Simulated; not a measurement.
# ThGeO4 (I4_1/amd): V_O, q = +1, part 2 of 2

How does the lattice of ThGeO4 (I4_1/amd) respond to V_O at charge +1, and which states lie at the filling edge? The model is a cell of 48 host atoms with 1 O taken out.

Plane-wave PAW DFT, PBEsol; relaxation and single points of a defect supercell at fixed charge in a uniform background.

So far: Set-up; Geometry, PBEsol.

## (3) Levels and charges at this geometry

Level of this step: plane-wave PAW DFT, PBEsol; single point of a charged defect supercell on the structure relaxed with PBEsol.

Defect states can disperse in a cell of this size, so the energy is taken again at a 2×2×2 shifted mesh, on the relaxed structure. This run also reports how far each state near the gap is spread, and the spin density at the nuclei.

The sampling is now a 2×2×2 shifted mesh.

File qp1_M1.point/input.yaml:

```yaml
crystal:
  checkpoint: "../qp1_M1.relax.run"
  host: checkpoint
total_charge: 1
basis:
  ecutwfc: 420
  xc_grid: 2
hamiltonian:
  xc: pbesol
kpoints:
  mp_grid: { grid: [2, 2, 2], shift: [0.5, 0.5, 0.5] }
magnetization:
  spin_polarized: true
  initial_magnetization: 1
  spin_locking: { lock_magnetization: hard }
scf:
  occupations: { method: fermi_dirac, width: 0.01 }
  max_iter: 60
output:
  forces: true
  eigenvalues: true
  charged_corrections:
    epsilon: [3.93, 3.93, 4.27]
    static_epsilon: [14.55, 14.55, 13.71]
    defect_position: [0.319172, 0.501795, 0.498205]
  eigenstates: { localisation: true }
  populations: true
  efg: {}
checkpoint:
  read: "../qp1_M1.relax.run"
  write: "../qp1_M1.point.run"
  compress: false
  write_wavefunctions: false
  write_every: 100000
```

On the command line:

```sh
$ dft run input.yaml --threads 4 --pin off --max-ram 7536MiB --backend cpu --events-out ev --progress --plain --runs-dir out
```

Numbers of over 12 decimals in the logs are rounded to 6 here.

Output:

```text
[...]
crystal.checkpoint: the structure is that of <dir>, a `relax` run, at its step 6: its result, under pbesol at a charge of 1 e; 47 atoms read, 0 with a starting moment; crystal.structure_sha256 for this input is
Th: projections on atomic orbitals take those of the free atom [Xe 4f14 5d10] 5f0 6s2 6p6 6d2 7s2, of charge +0.00 (hamiltonian.pseudopotentials.projection_atoms); [...]
Th: output.efg is read without spin–orbit coupling, which moves field gradients at and beside such atoms by some per cent and up to a factor of two; PAW files take it under magnetization.noncollinear and magnetization.spin_orbit
[...]
Crystal: 47 atoms, lattice volume = 684.155 Å³
Basis set: ecut = 420 eV, 13357 PW (Γ), exchange–correlation on 144×144×144 points (8 copies of the dense FFT grid, shifted against one another)
Bands: 244, of which v1, the nominal top of the filled ones, is band 197 counted from 1 (196 counted from 0)
Symmetry: 1 space group operations
[...]
k-points: 4 of 8 (time reversal used)
[...]
Starting moments: Σ|m| = 1 μB on 47 of 47 sites; this step starts from the density that it was given
[...]
SCF iter   8: F=-155924.874079 eV  HF=-155924.874079 eV  |F-HF|=2.21e-9  |Δ(HF+E_count)|=   5.06e-9  Δρ=4.63e-7 (↑4.63e-7 ↓4.44e-7)  dr2=4.49e-9  dr2_m=2.26e-10  M=1.000 μB ∫|m|=1.053 μB  ethr=1.09e-11  ⟨swp⟩=3.8  Hψ=5222  notcnv=0
SCF 1 converged in 8 iterations: F = -155924.874079 eV  dr2 = 4.49e-9
[...]
SCF converged after 8 iterations
Stability checked in part: among states of this total moment the steps that led to this state did not find it unstable. No probe was made; neither looks for a lower state of another moment (fixed_total_moment; see scf.lower_state_search)
Magnetization: 1.0000 μB (197.0000 up, 196.0000 down)
Absolute magnetization: 1.0561 μB (∫|ρ↑−ρ↓|, with the PAW one-centre terms)
[...]
Per-site moments (μB) at R_I (Å): [(5.878090669443291e-5, 0.967125), (0.00604637, 0.939812), (6.002064133018029e-5, 0.967093), [... 44 left out ...]
Free energy (F): -155924.874079 eV
[...]
Internal energy: -155924.874079 eV  (E = F + TS)
E sigma→0 (E₀):  -155924.874079 eV
Fermi energy:    8.971382 (↑ 10.163493, ↓ 8.488513) eV
[...]
--- Forces (eV/Å), atoms counted from 1 ---
  atom   1  Th    -0.00962045     0.00883389    -0.00029146
  atom   2  Th     0.00023832    -0.00658731     0.03617294
  [... 2 atoms left out ...]
  atom   5  Th     0.00079865     0.05389090     0.00378392
  [... 9 atoms left out ...]
  atom  15  Ge     0.00060572    -0.07241400    -0.05821372
  [... 3 atoms left out ...]
  atom  19  O      0.00014140     0.05239184    -0.05293312
  [... 1 atom left out ...]
  atom  21  O      0.00257968     0.00789831    -0.01840364
  atom  22  O     -0.01367022    -0.00916237    -0.01073491
  [... 2 atoms left out ...]
  atom  25  O      0.01365801    -0.00818895    -0.01057111
  [... 7 atoms left out ...]
  atom  33  O      0.02301687     0.00985092     0.05840257
  [... 6 atoms left out ...]
  atom  40  O     -0.00007528    -0.00980170    -0.00166618
  [... 5 atoms left out ...]
  atom  46  O     -0.02330212     0.01000139     0.05863829
  [... 1 atom left out ...]
  max |Σ_I F_I| component: 1.95e-5 eV/Å
--- PAW observables at the nuclei: V_zz in 10²¹ V/m², potentials from the cell's mean, atoms counted from 1 ---
  [... 2 lines on atoms farther from the defect left out ...]
  atom   2  Th V_zz =   +41.475224   η = 0.0151   by run symmetry: allowed
            electrostatic potential = -20414.693460 V   contact ρ = 31035306.353649 e/Å³   contact ρ_s (e/Å³): all electrons -0.038913, valence +0.003565
  [... 4 lines on atoms farther from the defect left out ...]
  atom   5  Th V_zz =   +61.773889   η = 0.2153   by run symmetry: allowed
[...]
atom  15  Ge V_zz =    -5.861092   η = 0.6433   by run symmetry: allowed
[...]
atom  19  O  V_zz =    +9.464554   η = 0.3079   by run symmetry: allowed
[...]
atom  21  O  V_zz =    +8.426303   η = 0.2243   by run symmetry: allowed
[...]
atom  22  O  V_zz =    +8.272548   η = 0.0569   by run symmetry: allowed
[...]
atom  25  O  V_zz =    +8.269841   η = 0.0565   by run symmetry: allowed
[...]
atom  33  O  V_zz =    +8.507507   η = 0.1297   by run symmetry: allowed
[...]
atom  40  O  V_zz =    +9.325313   η = 0.2049   by run symmetry: allowed
[...]
atom  46  O  V_zz =    +8.504789   η = 0.1298   by run symmetry: allowed
[...]
F Makov-Payne    = n/a  (the rows are of the electrons' constant alone; dft place-levels tells what screens the charge)
[...]
--- Band table (eV; the first three rows and the last of 8) ---
[...]
[... further k-points left out ...]
--- Löwdin populations: 47 sites ---
  site symbol       q [e]    m [muB]
     0     Th     10.7870     0.0006
     1     Th     10.8420     0.0449
  [... 2 atoms left out ...]
     4     Th     10.8044     0.0604
  [... 9 atoms left out ...]
    14     Ge     12.8871     0.4493
  [... 3 atoms left out ...]
    18      O      6.5779     0.1252
  [... 1 atom left out ...]
    20      O      6.6124     0.0040
    21      O      6.6071     0.0066
  [... 2 atoms left out ...]
    24      O      6.6071     0.0066
  [... 7 atoms left out ...]
    32      O      6.5725     0.0945
  [... 6 atoms left out ...]
    39      O      6.6124     0.0003
  [... 5 atoms left out ...]
    45      O      6.5725     0.0946
  [... 1 atom left out ...]
  spilling = 0.003894 (of n_electrons = 393.000000)
```

Run time: 1.9 min. Hardware: 4 threads of Arm Neoverse V1, shared host; peak memory 3.6 GiB; 7.1 min of CPU time.

Under PBEsol at a 2×2×2 shifted mesh the largest force component on this structure is 0.07 eV/Å.

States next to the filling edge at the first k-point, on the run's own zero (eigenstates.tsv). The participation number counts the atoms that a state is spread over, of 47; bands count from 0.

```
spin  band  energy (eV)  occupation  participation  largest share on  share
down   190        7.242        1.00           27.6               O34   0.08
down   191        7.276        1.00           23.4               O43   0.10
down   192        7.337        1.00           25.4               O21   0.09
down   193        7.365        1.00           25.6               O23   0.08
down   194        7.481        1.00           19.8               O24   0.08
down   195        7.522        1.00           12.2               O41   0.11
down   196        9.404        0.00            4.7              Ge15   0.41
down   197       11.841        0.00           37.9              Ge12   0.06
down   198       12.412        0.00           16.4               Th5   0.19
down   199       12.486        0.00           18.9               Th5   0.12
down   200       12.640        0.00           19.8               Th8   0.10
  up   191        7.268        1.00           23.7               O43   0.09
  up   192        7.321        1.00           22.8               O21   0.10
  up   193        7.354        1.00           25.3               O23   0.08
  up   194        7.474        1.00           18.0               O24   0.09
  up   195        7.519        1.00           12.0               O41   0.11
  up   196        8.502        1.00            5.1              Ge15   0.38
  up   197       11.787        0.00           34.5               Th5   0.07
  up   198       12.317        0.00           13.4               Th5   0.22
  up   199       12.474        0.00           21.5               Th5   0.10
  up   200       12.612        0.00           19.3               Th2   0.10
  up   201       12.685        0.00           10.3               Th5   0.24
```

Under PBEsol at the first k-point of a 2×2×2 shifted mesh, the highest filled state is spin up, spread over 5 of 47 atoms, and the lowest empty one, 0.90 eV above it, is spin down, spread over 5 of 47 atoms.

Valence electrons by atom (Löwdin), nearest atoms first, with the excess over far atoms of the same element, which can also hold differences between inequivalent host sites (the log counts sites from 0):

```
atom  distance from the centre (Å)  electrons  excess
Ge15                          1.74     12.887   0.373
 Th5                          2.46     10.804   0.019
 O19                          2.58      6.578  -0.024
 Th2                          2.60     10.842   0.057
 O40                          2.63      6.612   0.010
 O33                          3.01      6.573  -0.029
 O46                          3.01      6.573  -0.029
 O25                          3.01      6.607   0.005
```

The largest moments in the atoms' spheres: O19 0.11, O46 0.08, O33 0.08, Ge15 0.07, Th7 0.01, Th5 0.01 μB.

Isotropic hyperfine couplings from the contact spin densities (Fermi contact term with core polarisation, no dipolar part), the largest:

```
atom  isotope  distance from the centre (Å)  contact spin density (e/Å³)  A (MHz)
Ge15     73Ge                          1.74                         13.3   -307.2
 O19      17O                          2.58                        0.382    -34.3
 Th7    229Th                          4.96                         1.52     32.5
 O33      17O                          3.01                        0.261    -23.4
 O46      17O                          3.01                        0.261    -23.4
 Th5    229Th                          2.46                        0.889     19.0
 Th4    229Th                          4.61                        0.349      7.5
 O31      17O                          6.51                       0.0457     -4.1
 O17      17O                          4.60                       0.0372     -3.3
 O37      17O                          4.49                       0.0244     -2.2
```

## (4) A twin run

The first relaxation is repeated from another random start, with a change in its input.

File qp1_M1.try0/input.yaml:

```yaml
crystal:
  lattice:
    - [0.0, 7.23753662, 6.53044721]
    - [7.23753662, 0.0, 6.53044721]
    - [7.23753662, 7.23753662, 0.0]
  atoms:
    - { symbol: Th, position: [0.0, 0.0, 0.5] }
    - { symbol: Th, position: [0.25, 0.25, 0.75] }
    - { symbol: Th, position: [0.5, 0.5, 0.0] }
[... 2 atom lines left out ...]
    - { symbol: Th, position: [0.375, 0.875, 0.625] }
[... 9 atom lines left out ...]
    - { symbol: Ge, position: [0.75, 0.75, 0.75] }
[... 3 atom lines left out ...]
    - { symbol: O, position: [0.75179468, 0.56917169, 0.93082831] }
[... 1 atom line left out ...]
    - { symbol: O, position: [0.37679468, 0.69417169, 0.12320532] }
    - { symbol: O, position: [0.62679468, 0.94417169, 0.37320532] }
[... 2 atom lines left out ...]
    - { symbol: O, position: [0.44417169, 0.12679468, 0.55582831] }
    - { symbol: O, position: [0.69417169, 0.37679468, 0.80582831] }
[... 6 atom lines left out ...]
    - { symbol: O, position: [0.49820532, 0.68082831, 0.50179468] }
[... 6 atom lines left out ...]
    - { symbol: O, position: [0.05582831, 0.37320532, 0.62679468] }
[... 5 atom lines left out ...]
    - { symbol: O, position: [0.68082831, 0.49820532, 0.31917169] }
    - { symbol: O, position: [0.93082831, 0.74820532, 0.56917169] }
  supercell: [1, 1, 1]
  defects: [{ vacancy: 29 }]
total_charge: 1
basis:
  ecutwfc: 420
  xc_grid: 2
hamiltonian:
  xc: pbesol
kpoints:
  mp_grid: { grid: [1, 1, 1] }
magnetization:
  spin_polarized: true
  initial_magnetization: 3
  spin_locking: { lock_magnetization: hard }
scf:
  occupations: { method: fixed }
  max_iter: 60
output:
  forces: true
  charged_corrections:
    epsilon: [3.93, 3.93, 4.27]
    static_epsilon: [14.55, 14.55, 13.71]
    defect_position: [0.319172, 0.501795, 0.498205]
relax:
  f_tol: 0.02
  max_steps: 40
  random_displacement: { amplitude: 0.05, seed: 6569 }
```

Output:

```text
[...]
Crystal: 47 atoms, lattice volume = 684.155 Å³
Basis set: ecut = 420 eV, 13357 PW (Γ), exchange–correlation on 144×144×144 points (8 copies of the dense FFT grid, shifted against one another)
Bands: 245, of which v1, the nominal top of the filled ones, is band 197 counted from 1 (196 counted from 0)
Symmetry: 1 space group operations
k-points: 1
[...]
Starting moments: Σ|m| = 3 μB on 47 of 47 sites
[...]
SCF iter   1: F=—  HF=-155929.872502 eV  |F-HF|=—  |Δ(HF+E_count)|=         —  Δρ=3.48e-2 (↑3.32e-2 ↓3.48e-2)  dr2=4.17e1  dr2_m=4.43e-1  M=3.000 μB ∫|m|=3.112 μB  β_m=0.30  ethr=3.10e-3  ⟨swp⟩=3.0  Hψ=1510  notcnv=0  defer=76
[...]
SCF iter  18: F=-155919.284579 eV  HF=-155919.284579 eV  |F-HF|=3.19e-7  |Δ(HF+E_count)|=   1.09e-7  Δρ=6.59e-6 (↑1.91e-6 ↓6.59e-6)  dr2=4.80e-7  dr2_m=6.96e-8  M=3.000 μB ∫|m|=3.089 μB  ethr=5.74e-10  ⟨swp⟩=2.5  Hψ=884  notcnv=0
SCF 1 converged in 18 iterations: F = -155919.284579 eV  dr2 = 4.80e-7
[...]
relax step   1: F+E_penalty+E_count = -155919.28457876 eV  Δ(F+E_penalty+E_count) = +0.000e0 eV  max|allowed force component| = 3.280e0 eV/Å  Δτ_max = 0.0000 Å  (18 SCF iters, dr2 threshold 1.00e-5 eV, accepted)
[...]
relax step   2: F+E_penalty+E_count = -155920.36567231 eV  Δ(F+E_penalty+E_count) = -1.081e0 eV  max|allowed force component| = 1.792e0 eV/Å  Δτ_max = 0.1909 Å  (14 SCF iters, dr2 threshold 1.00e-4 eV, accepted)
[...]
relax step   5: F+E_penalty+E_count = -155920.83359150 eV  Δ(F+E_penalty+E_count) = -5.479e-2 eV  max|allowed force component| = 1.137e-1 eV/Å  Δτ_max = 0.0634 Å  (15 SCF iters, dr2 threshold 6.02e-5 eV, accepted)
[...]
relax step   9: F+E_penalty+E_count = -155920.83840504 eV  Δ(F+E_penalty+E_count) = -4.180e-4 eV  max|allowed force component| = 1.094e-2 eV/Å  Δτ_max = 0.0094 Å  (16 SCF iters, accepted)
NSCF: frozen V_eff on 1 k-points
[...]
SCF converged after 16 iterations
[...]
Magnetization: 3.0000 μB (198.0000 up, 195.0000 down)
Absolute magnetization: 3.0746 μB (∫|ρ↑−ρ↓|, with the PAW one-centre terms)
[...]
Per-site moments (μB) at R_I (Å): [(0.020728, 0.967053), (0.019799, 0.941186), (0.021316, 0.967106), [... 44 left out ...]
Free energy (F): -155920.838405 eV
[...]
Internal energy: -155920.838405 eV  (E = F + TS)
E sigma→0 (E₀):  -155920.838405 eV
Fermi energy:    9.547885 (↑ 11.465383, ↓ 7.612707) eV
[...]
--- Forces (eV/Å), atoms counted from 1 ---
  atom   1  Th    -0.00289691     0.00094657    -0.00074392
  atom   2  Th     0.00145177     0.00444654     0.00661828
  [... 2 atoms left out ...]
  atom   5  Th     0.00117540    -0.00061395     0.00448650
  [... 9 atoms left out ...]
  atom  15  Ge     0.00046687     0.00177039    -0.00115919
  [... 3 atoms left out ...]
  atom  19  O      0.00012643     0.00038579     0.00044962
  [... 1 atom left out ...]
  atom  21  O     -0.00224121    -0.00006794     0.00304775
  atom  22  O     -0.00296076     0.00200357     0.00019542
  [... 2 atoms left out ...]
  atom  25  O      0.00102269    -0.00004058     0.00134486
  [... 7 atoms left out ...]
  atom  33  O     -0.00002372     0.00231229     0.00136094
  [... 6 atoms left out ...]
  atom  40  O      0.00004786     0.00035173     0.00411909
  [... 5 atoms left out ...]
  atom  46  O     -0.00075319     0.00171250     0.00129237
  [... 1 atom left out ...]
  max |Σ_I F_I| component: 1.97e-6 eV/Å
[...]
--- Band table (eV) ---
[...]
--- Relaxed structure (9 steps of the walk, 8 accepted, 0 SCFs on fresh bases) ---
  F+E_penalty+E_count = -155920.83840504 eV   max|allowed force component| = 1.094e-2 eV/Å
  atoms:
    - { symbol: Th, position: [-0.001585, 0.001057, 0.499972] }
    - { symbol: Th, position: [0.248382, 0.239467, 0.760359] }
    [... 2 atoms left out ...]
    - { symbol: Th, position: [0.113460, 0.633670, 0.366233] }
    [... 9 atoms left out ...]
    - { symbol: Ge, position: [0.496025, 0.502724, 0.496700] }
    [... 3 atoms left out ...]
    - { symbol: O, position: [0.494561, 0.321110, 0.679272] }
    [... 1 atom left out ...]
    - { symbol: O, position: [0.126626, 0.446709, 0.866118] }
    - { symbol: O, position: [0.375081, 0.687471, 0.132863] }
    [... 2 atoms left out ...]
    - { symbol: O, position: [0.197843, 0.864345, 0.314933] }
    [... 7 atoms left out ...]
    - { symbol: O, position: [0.497933, 0.681035, 0.501519] }
    [... 6 atoms left out ...]
    - { symbol: O, position: [0.070743, 0.384371, 0.615496] }
    [... 5 atoms left out ...]
    - { symbol: O, position: [0.682602, 0.496930, 0.319987] }
    [... 1 atom left out ...]
```

Run time: 1.9 min. Hardware: 4 threads; peak memory 1.4 GiB; 7.6 min of CPU time.

The change under test: higher spin. Keys that steer the run, such as step limits, occupations and the start, can differ too, as the input shows.

Step by step:

```
step  energy less that of the first step (eV)  largest force component (eV/Å)
   1                                   0.0000                          3.2796
   2                                  -1.0811                          1.7921
   3                                  -1.4802                          0.7301
   4                                  -1.4942                          0.6022
   5                                  -1.5490                          0.1137
   6                                  -1.5494                          0.1833
   7                                  -1.5534                          0.0291
   8                                  -1.5496                          0.0421
   9                                  -1.5538                          0.0109
```

Relaxation step 8 was tried and not accepted.

The atoms that moved most (Å, from the sites as typed, ahead of the random displacement, the mean shift of all atoms taken out):

```
atom      dx      dy      dz  length
 O40   0.000   0.038   0.172   0.176
 Th5   0.000  -0.136  -0.017   0.137
 O25  -0.023   0.104  -0.055   0.120
 Th2   0.000   0.075  -0.077   0.108
Ge12  -0.001   0.074   0.054   0.091
 O22   0.022   0.069  -0.053   0.090
 O26   0.033  -0.052   0.021   0.065
 O19   0.004  -0.052  -0.033   0.062
```

With the change (higher spin) the relaxation ends 3.948 eV above the first.

From the caveats of place-levels on the PBEsol run of this state at a 2×2×2 shifted mesh, each cut to its opening words:

- charge +1 (1 μB): the far atoms show a dipole or second moment of the defect's charge, for which the correction takes or leaves out 1.245 eV: further moments aren't read, and [...]
- charge +1 (1 μB): its displacements don't fall off away from the defect: farther atoms stand 0.029 Å off the host's places

The relaxation ends 33 meV an atom lower than the displaced start, with a largest force component of 0.011 eV/Å.

## (5) Results

```yaml
charge: +1
total_moment: 1.00 μB, locked in the input
energy_gained_in_the_first_finished_relaxation_of_this_state_as_set_up: 1.29 eV, from the randomly displaced start
largest_displacement_from_the_ideal_sites: 0.13 Å
atoms_nearest_to_the_centre: Ge 1.74, Th 2.46, O 2.58, Th 2.60, O 2.63, O 3.01, O 3.01, O 3.01, O 3.02, O 3.03, O 3.03 Å
highest_filled_state_at_the_first_k_point: spin up, spread over 5 of 47 atoms
lowest_empty_state_at_the_first_k_point: 0.90 eV above it, spin down, spread over 5 of 47 atoms
largest_contact_hyperfine_coupling: -307 MHz (73Ge, Ge15)
```

**Reading.** At charge +1 the cell relaxes by 1.29 eV from its start (a figure that depends in part on that start) in its first finished relaxation; after the last one (PBEsol) atoms stand up to 0.13 Å from the ideal sites; at the first k-point the highest filled state is spread over 5 of 47 atoms and the lowest empty one lies 0.90 eV above it. place-levels (PBEsol) holds charge +1 at 1 μB, and puts (+2/+1) at 1.90 eV (no change of the lowest state) and (+1/0) at 1.12 eV (no change of the lowest state) above the valence top, with a gap of 3.90 eV. The energy fell by 1.290 eV from the randomly displaced start; against the sites as typed, Th2 ends farthest off, by 0.13 Å, once the mean shift is taken out. Against a neutral run at the same places, place-levels reads the difference in charge as narrow (0.96 Å where it is widest against the cell, wide from 1.40 Å); the carrier so read can be that of either run. With the change (higher spin) the relaxation ends 3.948 eV above the first. Keep in mind: PBEsol makes the gap too small and tends to spread out bound carriers; spin–orbit coupling, which can matter with heavy atoms, is left out.

[Logs are printed without paths, hosts, clocks, repeated set-up lines and the standing remarks that a program may print on its own settings, such as how far it seeks lower states.]

[Hosts, paths, dates, database ids (printed as entryN), source tags and the programs' standing remarks are cut or masked in the printed files.]

[A defect's name tells the site on which it was built; relaxed atoms can leave that site.]

[For some hosts the program warned that the k-mesh of the response run may be too coarse for force constants and the static dielectric constant; such warnings are not shown here.]
